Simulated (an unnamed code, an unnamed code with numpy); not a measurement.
# Calculated records

```xyz
3
Lattice="-2.057 2.057 3.383 2.057 -2.057 3.383 2.057 2.057 -3.383" Properties=species:S:1:pos:R:3 pbc="T T T" subject="Carriers in SrC2" method="DFT PBEsol, scalar-relativistic, plane waves, PAW; PAW set soft_1" program="unnamed code and the unnamed code with numpy post-processing" settings_of_one_run="cutoff 420 eV, 10×10×10 k-mesh, Gaussian occupations, smearing width 0.02 eV, PAW set soft 1" cost="6 runs, 14 s in all on 4 threads of Arm Neoverse V2, shared host (the runs of this entry)" notes="The program’s warnings: stress SCF threshold loose. Semilocal functionals usually give gaps that are too small, and light masses that are too light along with them. Spin–orbit coupling is left out, which can shift and split bands of the heavier elements. The cell is held at the given size, where this functional leaves a pressure of -1.5 GPa; gaps, masses and elastic constants belong to that cell." gap="1.548 eV, indirect" valence_band_maximum="Γ–M at 0.76" conduction_band_minimum="X" electron_masses_m="0.35, 0.366, 1.36" electron_valleys="2" hole_masses_m="1.35, 4.22, 4.22" hole_valleys="2" seebeck_coefficient_at_300_k_n_type_1e19_cm_minus3_x_y_z="-281, -281, -287 µV/K" seebeck_coefficient_at_300_k_p_type_1e19_cm_minus3_x_y_z="509, 509, 514 µV/K"
Sr    0.000    0.000    0.000
C     0.000    0.000    2.753
C     0.000    0.000    4.013
```

[Launcher and loader lines and one remark on files are left out of these logs.]

[Logs are printed without paths, hosts, clocks, repeated set-up lines and the standing remarks that a program may print on its own settings, such as how far it seeks lower states.]

[Hosts, paths, dates, database ids (printed as entryN), source tags and the programs' standing remarks are cut or masked in the printed files.]
